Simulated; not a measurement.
# Preparing EuAl2S4 (Cccm) as a host crystal, part 3 of 4

Aim: the runs on the perfect crystal EuAl2S4 (Cccm) that a defect calculation needs first.

Plane-wave PAW DFPT, PBEsol+U; dielectric tensors, Born charges and zone-centre modes of the host; PAW set soft_1 (the session's first sound run).

So far. Step 2 (Dielectric tensors of the host): The principal values of the electronic dielectric tensor are 5.05, 5.06 and 5.42. The principal values of the static dielectric tensor are 8.33, 8.87 and 9.58.

## 4. Defect free supercell relaxed from displaced atoms

This step: plane-wave PAW DFT, PBEsol+U; relaxation of the defect-free supercell from random displacements, a test of the host's stability; PAW set soft_1.

Contents of pristine.rattled/input.yaml:

```yaml
crystal:
  lattice:
    - [0.0, 10.2707721416, 10.3194351751]
    - [5.9215512578, 0.0, 10.3194351751]
    - [5.9215512578, 10.2707721416, 0.0]
  atoms:
    - { symbol: Eu, position: [0.375, 0.875, 0.125], spin: 7.0 }
    - { symbol: Eu, position: [0.375, 0.875, 0.625], spin: 7.0 }
    - { symbol: Eu, position: [0.875, 0.375, 0.125], spin: 7.0 }
    - { symbol: Eu, position: [0.875, 0.375, 0.625], spin: 7.0 }
    - { symbol: Eu, position: [0.125, 0.625, 0.375], spin: -7.0 }
    - { symbol: Eu, position: [0.125, 0.625, 0.875], spin: -7.0 }
    - { symbol: Eu, position: [0.625, 0.125, 0.375], spin: -7.0 }
    - { symbol: Eu, position: [0.625, 0.125, 0.875], spin: -7.0 }
    - { symbol: Al, position: [0.1184905565, 0.8815094433, 0.1197392347] }
    - { symbol: Al, position: [0.1184905565, 0.8815094433, 0.6197392347] }
    - { symbol: Al, position: [0.6184905565, 0.3815094433, 0.1197392347] }
    - { symbol: Al, position: [0.6184905565, 0.3815094433, 0.6197392347] }
    - { symbol: Al, position: [0.3815094433, 0.6184905565, 0.3802607655] }
    - { symbol: Al, position: [0.3815094433, 0.6184905565, 0.8802607655] }
    - { symbol: Al, position: [0.8815094433, 0.1184905565, 0.3802607655] }
    - { symbol: Al, position: [0.8815094433, 0.1184905565, 0.8802607655] }
    - { symbol: Al, position: [0.3697392347, 0.1302607655, 0.3684905565] }
    - { symbol: Al, position: [0.3697392347, 0.1302607655, 0.8684905565] }
    - { symbol: Al, position: [0.8697392347, 0.6302607655, 0.3684905565] }
    - { symbol: Al, position: [0.8697392347, 0.6302607655, 0.8684905565] }
    - { symbol: Al, position: [0.1302607655, 0.3697392347, 0.1315094433] }
    - { symbol: Al, position: [0.1302607655, 0.3697392347, 0.6315094433] }
    - { symbol: Al, position: [0.6302607655, 0.8697392347, 0.1315094433] }
    - { symbol: Al, position: [0.6302607655, 0.8697392347, 0.6315094433] }
    - { symbol: S, position: [0.3242718811, 0.6757281198, 0.0918856406] }
    - { symbol: S, position: [0.3242718811, 0.6757281198, 0.5918856406] }
    - { symbol: S, position: [0.8242718811, 0.1757281198, 0.0918856406] }
    - { symbol: S, position: [0.8242718811, 0.1757281198, 0.5918856406] }
    - { symbol: S, position: [0.1757281198, 0.8242718811, 0.4081143586] }
    - { symbol: S, position: [0.1757281198, 0.8242718811, 0.9081143586] }
    - { symbol: S, position: [0.6757281198, 0.3242718811, 0.4081143586] }
    - { symbol: S, position: [0.6757281198, 0.3242718811, 0.9081143586] }
    - { symbol: S, position: [0.3418856406, 0.1581143586, 0.0742718811] }
    - { symbol: S, position: [0.3418856406, 0.1581143586, 0.5742718811] }
    - { symbol: S, position: [0.8418856406, 0.6581143586, 0.0742718811] }
    - { symbol: S, position: [0.8418856406, 0.6581143586, 0.5742718811] }
    - { symbol: S, position: [0.1581143586, 0.3418856406, 0.4257281198] }
    - { symbol: S, position: [0.1581143586, 0.3418856406, 0.9257281198] }
    - { symbol: S, position: [0.6581143586, 0.8418856406, 0.4257281198] }
    - { symbol: S, position: [0.6581143586, 0.8418856406, 0.9257281198] }
    - { symbol: S, position: [0.4166894335, 0.9166894335, 0.3333105665] }
    - { symbol: S, position: [0.4166894335, 0.9166894335, 0.8333105665] }
    - { symbol: S, position: [0.9166894335, 0.4166894335, 0.3333105665] }
    - { symbol: S, position: [0.9166894335, 0.4166894335, 0.8333105665] }
    - { symbol: S, position: [0.0833105665, 0.0833105665, 0.1666894335] }
    - { symbol: S, position: [0.0833105665, 0.0833105665, 0.6666894335] }
    - { symbol: S, position: [0.5833105665, 0.5833105665, 0.1666894335] }
    - { symbol: S, position: [0.5833105665, 0.5833105665, 0.6666894335] }
    - { symbol: S, position: [0.083310566, 0.583310566, 0.166689434] }
    - { symbol: S, position: [0.083310566, 0.583310566, 0.666689434] }
    - { symbol: S, position: [0.583310566, 0.083310566, 0.166689434] }
    - { symbol: S, position: [0.583310566, 0.083310566, 0.666689434] }
    - { symbol: S, position: [0.416689434, 0.416689434, 0.333310566] }
    - { symbol: S, position: [0.416689434, 0.416689434, 0.833310566] }
    - { symbol: S, position: [0.916689434, 0.916689434, 0.333310566] }
    - { symbol: S, position: [0.916689434, 0.916689434, 0.833310566] }
magnetization:
  spin_polarized: true
  initial_magnetization: 0
  spin_locking: { lock_magnetization: hard }
basis:
  ecutwfc: 420
  xc_grid: 2
hamiltonian:
  xc: pbesol
  hubbard:
    sites: [{ species: Eu, l: f, u_eff: 6.0 }]
    projectors: ortho-atomic
  pseudopotentials: { kind: paw, paw: { folder: soft_1 }, xc_functional: pbe }
kpoints:
  mp_grid: { grid: [1, 1, 1] }
scf:
  occupations: { method: fermi_dirac, width: 0.01 }
  max_iter: 100
  lower_state_search: "off"
output:
  forces: true
relax:
  f_tol: 0.015
  max_steps: 120
  random_displacement: { amplitude: 0.06, seed: 4150 }
checkpoint:
  write: "../pristine.rattled.run"
  compress: false
  write_wavefunctions: false
  write_every: 100000
```

The run is started by

```console
> dft run input.yaml --threads 4 --pin off --max-ram 9420MiB --backend cpu --events-out ev --progress --plain --runs-dir out
```

Numbers of over 12 decimals in the logs are rounded to 6 here.

The log of the run:

```text
[...]
Crystal: 56 atoms, lattice volume = 1255.233 Å³
Basis set: ecut = 420 eV, 24579 PW (Γ), exchange–correlation on 200×160×160 points (8 copies of the dense FFT grid, shifted against one another)
Bands: 244, of which v1, the nominal top of the filled ones, is band 188 counted from 1 (187 counted from 0)
Symmetry: 1 space group operations
k-points: 1
[...]
Starting moments: Σ|m| = 56 μB on 8 of 56 sites
[...]
SCF iter   1: F=—  HF=-106096.211339 eV  |F-HF|=—  |Δ(HF+E_count)|=         —  Δρ=1.29e-1 (↑1.29e-1 ↓1.29e-1)  dr2=3.58e1  dr2_m=1.84e2  M=0.000 μB ∫|m|=58.212 μB  β_m=0.30  ethr=3.10e-3  ⟨swp⟩=9.0  Hψ=2604  notcnv=0  defer=76
[...]
SCF iter  10: F=-106106.166935 eV  HF=-106106.166931 eV  |F-HF|=3.89e-6  |Δ(HF+E_count)|=   1.28e-5  Δρ=4.47e-6 (↑4.47e-6 ↓4.37e-6)  dr2=9.82e-7  dr2_m=2.54e-8  M=0.000 μB ∫|m|=56.977 μB  ethr=1.50e-9  ⟨swp⟩=5.0  Hψ=1522  notcnv=0
SCF 1 converged in 10 iterations: F = -106106.166935 eV  dr2 = 9.82e-7
[...]
relax step   1: F+E_penalty+E_count = -106106.16693493 eV  Δ(F+E_penalty+E_count) = +0.000e0 eV  max|allowed force component| = 1.564e0 eV/Å  Δτ_max = 0.0000 Å  (10 SCF iters, dr2 threshold 5.63e-6 eV, accepted)
[... the SCF cycles and remarks between the steps are left out from here to the last step ...]
relax step   2: F+E_penalty+E_count = -106106.89651072 eV  Δ(F+E_penalty+E_count) = -7.296e-1 eV  max|allowed force component| = 6.135e-1 eV/Å  Δτ_max = 0.1339 Å  (7 SCF iters, dr2 threshold 1.00e-4 eV, accepted)
relax step   3: F+E_penalty+E_count = -106107.16371270 eV  Δ(F+E_penalty+E_count) = -2.672e-1 eV  max|allowed force component| = 3.418e-2 eV/Å  Δτ_max = 0.1124 Å  (7 SCF iters, dr2 threshold 2.35e-5 eV, accepted)
SCF iter   1: F=—  HF=-106107.142884 eV  |F-HF|=—  |Δ(HF+E_count)|=         —  Δρ=1.99e-3 (↑1.76e-3 ↓1.99e-3)  dr2=3.26e-3  dr2_m=3.94e-2  M=0.000 μB ∫|m|=56.981 μB  β_m=0.30  ethr=8.15e-6  ⟨swp⟩=6.0  Hψ=1021  notcnv=0  defer=102
[...]
SCF iter   7: F=-106107.165324 eV  HF=-106107.165324 eV  |F-HF|=1.39e-7  |Δ(HF+E_count)|=   5.23e-7  Δρ=1.02e-6 (↑8.30e-7 ↓1.02e-6)  dr2=9.24e-8  dr2_m=1.73e-9  M=0.000 μB ∫|m|=56.980 μB  ethr=2.66e-11  ⟨swp⟩=3.0  Hψ=1676  notcnv=0
SCF 4 converged in 7 iterations: F = -106107.165324 eV  dr2 = 9.24e-8
relax step   4: F+E_penalty+E_count = -106107.16532422 eV  Δ(F+E_penalty+E_count) = -1.612e-3 eV  max|allowed force component| = 4.662e-3 eV/Å  Δτ_max = 0.0094 Å  (7 SCF iters, accepted)
[...]
SCF converged after 7 iterations
[...]
Magnetization: 0.0000 μB (188.0000 up, 188.0000 down)
Absolute magnetization: 56.9800 μB (∫|ρ↑−ρ↓|, with the PAW one-centre terms)
[...]
Per-site moments (μB) at R_I (Å): [(6.895576, 1.256868), (6.895733, 1.257244), (6.895827, 1.257401), [... 53 left out ...]
Free energy (F): -106107.165324 eV
[...]
Internal energy: -106107.165324 eV  (E = F + TS)
E sigma→0 (E₀):  -106107.165324 eV
Fermi energy:    7.188845 (↑ 7.189043, ↓ 7.188642) eV
[...]
--- Forces (eV/Å), atoms counted from 1 ---
  atom   1  Eu     0.00154541     0.00079765    -0.00380578
  atom   2  Eu     0.00040464    -0.00089710    -0.00077456
  atom   3  Eu     0.00054143     0.00291076    -0.00024459
  atom   4  Eu    -0.00120567    -0.00201833     0.00205741
  atom   5  Eu     0.00079691    -0.00150299     0.00046965
  atom   6  Eu     0.00085397    -0.00138943    -0.00000616
  atom   7  Eu    -0.00083183     0.00135127     0.00034715
  atom   8  Eu    -0.00161995     0.00139026    -0.00075509
  atom   9  Al     0.00466018    -0.00341429     0.00001308
  atom  10  Al    -0.00011501     0.00103903     0.00177891
  atom  11  Al     0.00008749     0.00182648     0.00045736
  atom  12  Al    -0.00130855    -0.00131876    -0.00027009
  atom  13  Al    -0.00063074     0.00088529    -0.00012070
  atom  14  Al    -0.00294987    -0.00175374     0.00180947
  atom  15  Al     0.00150521    -0.00442319     0.00064045
  atom  16  Al    -0.00050105     0.00295224    -0.00059223
  atom  17  Al     0.00173970     0.00155095     0.00002520
  atom  18  Al    -0.00315272    -0.00273097    -0.00040977
  atom  19  Al    -0.00151029    -0.00056072    -0.00276178
  atom  20  Al    -0.00174440     0.00045045    -0.00208802
  atom  21  Al     0.00373222    -0.00173257    -0.00193438
  atom  22  Al    -0.00144054     0.00175518    -0.00451444
  atom  23  Al     0.00174622     0.00037635     0.00070108
  atom  24  Al    -0.00245386    -0.00066503     0.00027401
  atom  25  S     -0.00059197     0.00057319    -0.00008485
  atom  26  S      0.00167491    -0.00161118    -0.00309882
  atom  27  S     -0.00085326    -0.00121936     0.00148964
  atom  28  S      0.00121278     0.00225691    -0.00136018
  atom  29  S     -0.00090827    -0.00005454    -0.00146279
  atom  30  S     -0.00049599     0.00180081     0.00055981
  atom  31  S      0.00180353     0.00051088    -0.00176094
  atom  32  S      0.00221156     0.00003991     0.00126486
  atom  33  S     -0.00079699     0.00040758     0.00294285
  atom  34  S     -0.00024952    -0.00121376     0.00214899
  atom  35  S     -0.00042931    -0.00125710     0.00065056
  atom  36  S      0.00062382     0.00035921    -0.00017487
  atom  37  S      0.00076047    -0.00013568     0.00079589
  atom  38  S      0.00010560     0.00211042     0.00002800
  atom  39  S     -0.00194653     0.00110587     0.00098356
  atom  40  S      0.00037008    -0.00056476     0.00285623
[...]
atom  45  S     -0.00330099     0.00124291     0.00101868
  atom  46  S     -0.00098924     0.00034855    -0.00224117
  atom  47  S      0.00082005    -0.00207519     0.00032139
  atom  48  S      0.00284542     0.00134813     0.00048661
  atom  49  S     -0.00230695     0.00203390     0.00208812
  atom  50  S      0.00010556     0.00188002     0.00255355
  atom  51  S     -0.00093223    -0.00208620     0.00171340
  atom  52  S      0.00278527    -0.00045495     0.00067920
  atom  53  S     -0.00118239    -0.00428600    -0.00192642
  atom  54  S      0.00288491     0.00284221     0.00088275
  atom  55  S     -0.00389386     0.00083248    -0.00091020
  atom  56  S      0.00125600     0.00137904    -0.00171030
  max |Σ_I F_I| component: 9.69e-5 eV/Å
--- Band table (eV) ---
[...]
Occupation matrices written to <dir>
--- Relaxed structure (4 steps of the walk, 4 accepted, 0 SCFs on fresh bases) ---
  F+E_penalty+E_count = -106107.16532422 eV   max|allowed force component| = 4.662e-3 eV/Å
  atoms:
    - { symbol: Eu, position: [0.374934, 0.874567, 0.125546] }
    - { symbol: Eu, position: [0.374795, 0.874645, 0.625741] }
    - { symbol: Eu, position: [0.874898, 0.374518, 0.125484] }
    - { symbol: Eu, position: [0.874763, 0.374637, 0.625680] }
    - { symbol: Eu, position: [0.124935, 0.624501, 0.375577] }
    - { symbol: Eu, position: [0.124875, 0.624589, 0.875530] }
    - { symbol: Eu, position: [0.624762, 0.124649, 0.375734] }
    - { symbol: Eu, position: [0.624696, 0.124704, 0.875730] }
    - { symbol: Al, position: [0.118574, 0.880811, 0.120483] }
    - { symbol: Al, position: [0.118536, 0.880995, 0.620365] }
    - { symbol: Al, position: [0.618466, 0.380891, 0.120478] }
    - { symbol: Al, position: [0.618544, 0.380915, 0.620357] }
    - { symbol: Al, position: [0.381216, 0.618350, 0.380785] }
    - { symbol: Al, position: [0.381111, 0.618210, 0.880844] }
    - { symbol: Al, position: [0.881271, 0.118190, 0.380832] }
    - { symbol: Al, position: [0.881105, 0.118306, 0.880776] }
    - { symbol: Al, position: [0.369653, 0.129707, 0.369341] }
    - { symbol: Al, position: [0.369635, 0.129773, 0.869401] }
    - { symbol: Al, position: [0.869580, 0.629918, 0.369300] }
    - { symbol: Al, position: [0.869591, 0.629830, 0.869320] }
    - { symbol: Al, position: [0.129958, 0.369486, 0.131940] }
    - { symbol: Al, position: [0.129989, 0.369494, 0.631887] }
    - { symbol: Al, position: [0.630058, 0.869336, 0.131999] }
    - { symbol: Al, position: [0.630033, 0.869390, 0.632038] }
    - { symbol: S, position: [0.324284, 0.675112, 0.092368] }
    - { symbol: S, position: [0.324261, 0.675331, 0.592346] }
    - { symbol: S, position: [0.824168, 0.175156, 0.092391] }
    - { symbol: S, position: [0.824197, 0.175267, 0.592420] }
    - { symbol: S, position: [0.175543, 0.824003, 0.408768] }
    - { symbol: S, position: [0.175402, 0.823964, 0.908938] }
    - { symbol: S, position: [0.675632, 0.323877, 0.408728] }
    - { symbol: S, position: [0.675358, 0.323981, 0.908911] }
    - { symbol: S, position: [0.341455, 0.157883, 0.075162] }
    - { symbol: S, position: [0.341494, 0.157885, 0.575091] }
    - { symbol: S, position: [0.841664, 0.657768, 0.074965] }
    - { symbol: S, position: [0.841658, 0.657797, 0.574954] }
    - { symbol: S, position: [0.158111, 0.341291, 0.426185] }
    - { symbol: S, position: [0.158111, 0.341336, 0.926189] }
    - { symbol: S, position: [0.657937, 0.841488, 0.426395] }
    - { symbol: S, position: [0.657982, 0.841391, 0.926355] }
    - { symbol: S, position: [0.416671, 0.916206, 0.333955] }
    - { symbol: S, position: [0.416623, 0.916286, 0.833926] }
    - { symbol: S, position: [0.916445, 0.416531, 0.333855] }
    - { symbol: S, position: [0.916554, 0.416378, 0.833842] }
    - { symbol: S, position: [0.083125, 0.082801, 0.167363] }
    - { symbol: S, position: [0.083038, 0.082955, 0.667394] }
    - { symbol: S, position: [0.583191, 0.582765, 0.167296] }
    - { symbol: S, position: [0.583037, 0.582846, 0.667386] }
    - { symbol: S, position: [0.082998, 0.582962, 0.167341] }
    - { symbol: S, position: [0.082975, 0.582955, 0.667348] }
    - { symbol: S, position: [0.583104, 0.082779, 0.167459] }
    - { symbol: S, position: [0.583116, 0.082795, 0.667456] }
    - { symbol: S, position: [0.416584, 0.416382, 0.334068] }
    - { symbol: S, position: [0.416577, 0.416303, 0.833715] }
    - { symbol: S, position: [0.916582, 0.916339, 0.333974] }
    - { symbol: S, position: [0.916609, 0.916362, 0.833719] }
```

Wall time 75 s (4 threads of Arm Neoverse V1, shared host); peak memory 2.1 GiB; 4.9 min of CPU time.

Relaxation path:

```
step  energy less that of the first step (eV)  largest force component (eV/Å)
   1                                   0.0000                          1.5644
   2                                  -0.7296                          0.6135
   3                                  -0.9968                          0.0342
   4                                  -0.9984                          0.0047
```

Site moment by element, in μB:

```
element  atoms  mean  spread (r.m.s.)  least  largest
     Eu      8  0.00             6.90  -6.90     6.90
     Al     16  0.00             0.00   0.00     0.00
      S     32  0.00             0.01  -0.01     0.01
```

The atoms farthest from the mean of their element:

```
atom         x, y, z (Å)  site moment (μB)
 Eu3  2.96, 10.27, 12.89              6.90
 Eu4  5.92, 15.41, 12.89              6.90
 Eu6   8.88, 10.27, 7.73             -6.90
 Eu5    5.92, 5.14, 7.73             -6.90
 Eu7   2.96, 10.28, 7.73             -6.90
 Eu2  8.88, 10.28, 12.89              6.90
 Eu8   5.92, 15.41, 7.73             -6.90
 Eu1   5.92, 5.14, 12.89              6.90
```

The relaxation ends 18 meV an atom lower than the displaced start, with a largest force component of 0.0047 eV/Å.

## 5. Host on a dense mesh

This step: plane-wave PAW DFT, PBEsol+U; single point of the defect-free host, a test of the k-point sampling; PAW set soft_1.

System of this step: EuAl2S4 (Cccm). It takes space group Cccm (No. 66, orthorhombic). The conventional cell has a = 5.922 Å, b = 10.271 Å, c = 10.319 Å, α = 90.00°, β = 90.00°, γ = 90.00°. Nearest to Eu lie 8 S at 3.05 to 3.09 Å. Al has 4 S at 2.25 to 2.29 Å nearest. Nearest to S lie 2 Al at 2.25 to 2.29 Å and 2 Eu at 3.05 Å. Nearest to S lie 2 Al at 2.27 Å and 2 Eu at 3.09 Å. Farther neighbours and most contacts between anions are not listed.

Contents of dense/input.yaml:

```yaml
crystal:
  lattice:
    - [2.9607756289, -5.1353860708, 0.0]
    - [2.9607756289, 5.1353860708, 0.0]
    - [0.0, 0.0, 10.3194351751]
  atoms:
    - { symbol: Eu, position: [0.5, 0.5, 0.25], spin: 7.0 }
    - { symbol: Eu, position: [0.5, 0.5, 0.75], spin: -7.0 }
    - { symbol: Al, position: [0.7630188868, 0.2394784693, -2.0e-10] }
    - { symbol: Al, position: [0.2369811132, 0.7605215307, -2.0e-10] }
    - { symbol: Al, position: [0.7605215307, 0.2369811132, 0.5000000002] }
    - { symbol: Al, position: [0.2394784693, 0.7630188868, 0.5000000002] }
    - { symbol: S, position: [0.3514562387, 0.183771282, 9.0e-10] }
    - { symbol: S, position: [0.6485437613, 0.816228718, 9.0e-10] }
    - { symbol: S, position: [0.816228718, 0.6485437613, 0.4999999991] }
    - { symbol: S, position: [0.183771282, 0.3514562387, 0.4999999991] }
    - { symbol: S, position: [0.5, 0.0, 0.333378867] }
    - { symbol: S, position: [0.0, 0.5, 0.166621133] }
    - { symbol: S, position: [0.5, 0.0, 0.666621132] }
    - { symbol: S, position: [0.0, 0.5, 0.833378868] }
magnetization:
  spin_polarized: true
  initial_magnetization: 0
  spin_locking: { lock_magnetization: hard }
basis:
  ecutwfc: 420
  xc_grid: 2
hamiltonian:
  xc: pbesol
  hubbard:
    sites: [{ species: Eu, l: f, u_eff: 6.0 }]
    projectors: ortho-atomic
  pseudopotentials: { kind: paw, paw: { folder: soft_1 }, xc_functional: pbe }
kpoints:
  mp_grid: { grid: [6, 6, 3] }
scf:
  occupations: { method: fermi_dirac, width: 0.01 }
  max_iter: 100
  lower_state_search: "off"
checkpoint:
  write: "../dense.run"
  compress: false
  write_wavefunctions: false
  write_every: 100000
```

The log of the run:

```text
[...]
Crystal: 14 atoms, lattice volume = 313.808 Å³
Basis set: ecut = 420 eV, 6143 PW (Γ), exchange–correlation on 80×80×144 points (8 copies of the dense FFT grid, shifted against one another)
Bands: 61, of which v1, the nominal top of the filled ones, is band 47 counted from 1 (46 counted from 0)
Symmetry: 4 space group operations
[...]
k-points: 26 of 108 (time reversal used)
[...]
Starting moments: Σ|m| = 14 μB on 2 of 14 sites
[...]
SCF iter   1: F=—  HF=-26524.298870 eV  |F-HF|=—  |Δ(HF+E_count)|=         —  Δρ=1.29e-1 (↑1.29e-1 ↓1.29e-1)  dr2=8.69e0  dr2_m=4.61e1  M=0.000 μB ∫|m|=14.555 μB  β_m=0.30  ethr=3.10e-3  ⟨swp⟩=11.3  Hψ=18362  notcnv=0  defer=58
[...]
SCF iter  11: F=-26526.864355 eV  HF=-26526.864355 eV  |F-HF|=8.15e-8  |Δ(HF+E_count)|=   8.93e-7  Δρ=1.54e-6 (↑1.40e-6 ↓1.54e-6)  dr2=2.97e-8  dr2_m=7.74e-10  M=0.000 μB ∫|m|=14.242 μB  ethr=1.06e-10  ⟨swp⟩=20.7  Hψ=23570  notcnv=0
SCF 1 converged in 11 iterations: F = -26526.864355 eV  dr2 = 2.97e-8
[...]
SCF converged after 11 iterations
[...]
Magnetization: 0.0000 μB (47.0000 up, 47.0000 down)
Absolute magnetization: 14.2420 μB (∫|ρ↑−ρ↓|, with the PAW one-centre terms)
[...]
Per-site moments (μB) at R_I (Å): [(6.895399, 1.257335), (-6.895402, 1.257335), (7.480477742322762e-9, 0.926896), [... 11 left out ...]
Free energy (F): -26526.864355 eV
[...]
Internal energy: -26526.864355 eV  (E = F + TS)
E sigma→0 (E₀):  -26526.864355 eV
Fermi energy:    7.202212 (↑ 7.202224, ↓ 7.202199) eV
[...]
Occupation matrices written to <dir>
```

The job ended after 36 s (4 threads; peak memory 1.3 GiB; 2.4 min of CPU time).

Numbers from this step:

```
integral of the absolute spin density : 14.24 μB
spin contamination                    : 7.017
```

Site moment by atom:

```
atom  site moment (μB)
 Eu1              6.90
 Eu2             -6.90
 Al3              0.00
 Al4              0.00
 Al5              0.00
 Al6              0.00
  S7              0.00
  S8              0.00
  S9              0.00
 S10              0.00
 S11             -0.01
 S12             -0.01
 S13              0.01
 S14              0.01
```

(Continued in part 4 of 4.)

[Logs are printed without paths, hosts, clocks, repeated set-up lines and the standing remarks that a program may print on its own settings, such as how far it seeks lower states.]

[Hosts, paths, dates, database ids (printed as entryN), source tags and the programs' standing remarks are cut or masked in the printed files.]

[Runs of the host that timed out are not shown.]

[For some hosts the program warned that the k-mesh of the response run may be too coarse for force constants and the static dielectric constant; such warnings are not always shown.]
